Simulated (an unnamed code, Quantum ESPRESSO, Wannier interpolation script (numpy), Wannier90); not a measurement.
# FeNi3: anomalous Hall and Nernst conductivities from Wannier functions, part 3 of 3

Aim: the intrinsic anomalous Hall and Nernst conductivities of FeNi3, and how far they are converged.

Quantum ESPRESSO and Wannier90; PBE, plane waves, spinors with spin–orbit coupling; Wannier interpolation.

So far, Hall vector (S/cm): step 8 (Berry-phase sums) 60.2.

## (9) Spin Hall conductivity by postw90

Level of this step: PBE plane-wave DFT on spinors with spin-orbit coupling, PseudoDojo norm-conserving fully relativistic potentials; Wannier interpolation, rigid bands, intrinsic parts; majority spin along the axis (Wannier90).

postw90 gives one component by its own formula, as a check of size and sign.

The input, w.win:

```
(the same file with)
berry = true
berry_task = shc
shc_method = qiao
berry_kmesh = 16 16 16
shc_alpha = 1
shc_beta = 2
shc_gamma = 3
kubo_adpt_smr = false
kubo_smr_fixed_en_width = 0.02
fermi_energy_min = 17.6023
fermi_energy_max = 19.6023
fermi_energy_step = 0.1
```

Run with:

```
$ OMP_NUM_THREADS=1 mpirun -n 8 postw90.x w > shc.out
```

What it wrote:

```text
[excerpt: banners, tables of k-points and intermediate centres left out]
                                    SYSTEM
                                    ------
                              Lattice Vectors (Ang)
                    a_1     3.545000   0.000000   0.000000
                    a_2     0.000000   3.545000   0.000000
                    a_3     0.000000   0.000000   3.545000
                   Unit Cell Volume:      44.55010  (Ang^3)
                        Reciprocal-Space Vectors (Ang^-1)
                    b_1     1.772408   0.000000   0.000000
                    b_2     0.000000   1.772408   0.000000
                    b_3     0.000000   0.000000   1.772408
 *----------------------------------------------------------------------------*
 |   Site       Fractional Coordinate          Cartesian Coordinate (Ang)     |
 +----------------------------------------------------------------------------+
 | fe   1   0.00000   0.00000   0.00000   |    0.00000   0.00000   0.00000    |
 | ni   1   0.00000   0.50000   0.50000   |    0.00000   1.77250   1.77250    |
 | ni   2   0.50000   0.00000   0.50000   |    1.77250   0.00000   1.77250    |
 | ni   3   0.50000   0.50000   0.00000   |    1.77250   1.77250   0.00000    |
 *----------------------------------------------------------------------------*
 *-------------------------------- POSTW90 -----------------------------------*
 |  Number of Wannier Functions               :                72             |
 |  Number of electrons per state             :                 1             |
 |  Scissor shift applied to conduction bands :             0.000             |
 |  Number of valence bands                   :       not defined             |
 |  Fermi energy     :      21 steps from   17.602 to   19.602 eV             |
[... cut ...]
 +----------------------------------------------------------------------------+
 | Completeness relation is fully satisfied [Eq. (B1), PRB 56, 12847 (1997)]  |
 +----------------------------------------------------------------------------+
 |                  b_k Vectors (Ang^-1) and Weights (Ang^2)                  |
 |                  ----------------------------------------                  |
 |            No.         b_k(x)      b_k(y)      b_k(z)        w_b           |
 |            ---        --------------------------------     --------        |
 +----------------------------------------------------------------------------+
 |                           b_k Directions (Ang^-1)                          |
 |                           -----------------------                          |
 |            No.           x           y           z                         |
 |            ---        --------------------------------                     |
 +----------------------------------------------------------------------------+
 Reading restart information from file w.chk :
 written on   at 23:01:58 ... done
 Reading overlaps from w.mmn in get_AA_R
 Reading spin matrices from w.spn in get_SS_R : Created
 Reading spin matrices from w.spn in get_SHC_R : Created
 Reading overlaps from w.mmn in get_SHC_R
 Properties calculated in module  b e r r y
   * Spin Hall Conductivity
     Qiao's SHC (Phys.Rev.B 98.214402)
     Fermi energy scan
 Calculation started
   k-points       wall      diff
 Interpolation grid: 16 16 16
 Using fixed smearing
       fixed smearing width    0.020 eV
 Output data files related to Spin Hall conductivity:
   * w-shc-fermiscan.dat
 All done: postw90 exiting
```

Hardware: 8 MPI ranks of Arm Neoverse N1, shared host.

The component asked for, z:xy, has its spin off the axis of the moments.

T = 0 K, mesh [16, 16, 16]. Table of spin Hall conductivity, z:xy by shift of the Fermi energy, zero at the Fermi energy typed for the model:

```tsv
shift of the Fermi energy (eV)	spin Hall conductivity, z:xy ((hbar/e) S/cm)
-1.000	2001
-0.900	1649
-0.800	1609
-0.700	547
-0.600	213
-0.500	276
-0.400	224
-0.300	662
-0.200	578
-0.100	867
0.000	1625
0.100	2350
0.200	662
0.300	134
0.400	29.9
0.500	907
0.600	450
0.700	3266
0.800	1890
0.900	2619
1.000	6.7
```

The scan is centred on the Fermi energy typed for the model. At zero temperature and on this coarse mesh it is a rough check: at zero shift it gives 1625, and the dense sum at 300 K gave 1119 for this component.

## (10) Summary of results

```
state                                             : ferromagnetic
anomalous Hall conductivity at 300 K (yz, zx, xy) : 60, 60, 60 S/cm
anomalous Nernst conductivity at 300 K            : -0.81, -0.81, -0.81 A/(m K), in doubt
Wannier functions                                 : 72, miss along the path 11 meV r.m.s. near the Fermi energy
```

**Reading.** At 300 K the intrinsic Hall conductivity along the spin axis is 104 S/cm (in doubt, see below). In doubt: the Hall value (not converged in the mesh) and the Nernst value (not converged in the mesh). A shift of the Fermi energy by ±0.1 eV moves the largest component between -43.3 and 113 S/cm, so doping, disorder or another functional can change it much. The curvature on the map reaches about 147 Å². The search found 5 touching points with a Chern number within 0.2 eV of the Fermi energy; their charges sum to -1, so the list is not whole. No headline spin Hall value is taken, since the listed components don't have their spin along these moments. Only the intrinsic part is computed; wherever there are carriers, scattering adds side-jump and skew parts of either sign. The typed magnetic state was kept; it was not shown to be the lowest, and a real sample may order otherwise.

[Logs and program files are shortened in this print: banners, set-up blocks, solver, clock and traceback lines can be left out without a mark of their own.]

[Logs are printed without paths, hosts, clocks, repeated set-up lines and the standing remarks that a program may print on its own settings, such as how far it seeks lower states.]

[Hosts, paths, dates, database ids (printed as entryN), source tags and the programs' standing remarks are cut or masked in the printed files.]

[Where a cell is said to come from a database of computed structures, the database is the Materials Project.]

[Lattice constants of own cells that a recipe calls measured were typed without a cited source.]

[This study's Quantum ESPRESSO runs used version 7.5.]
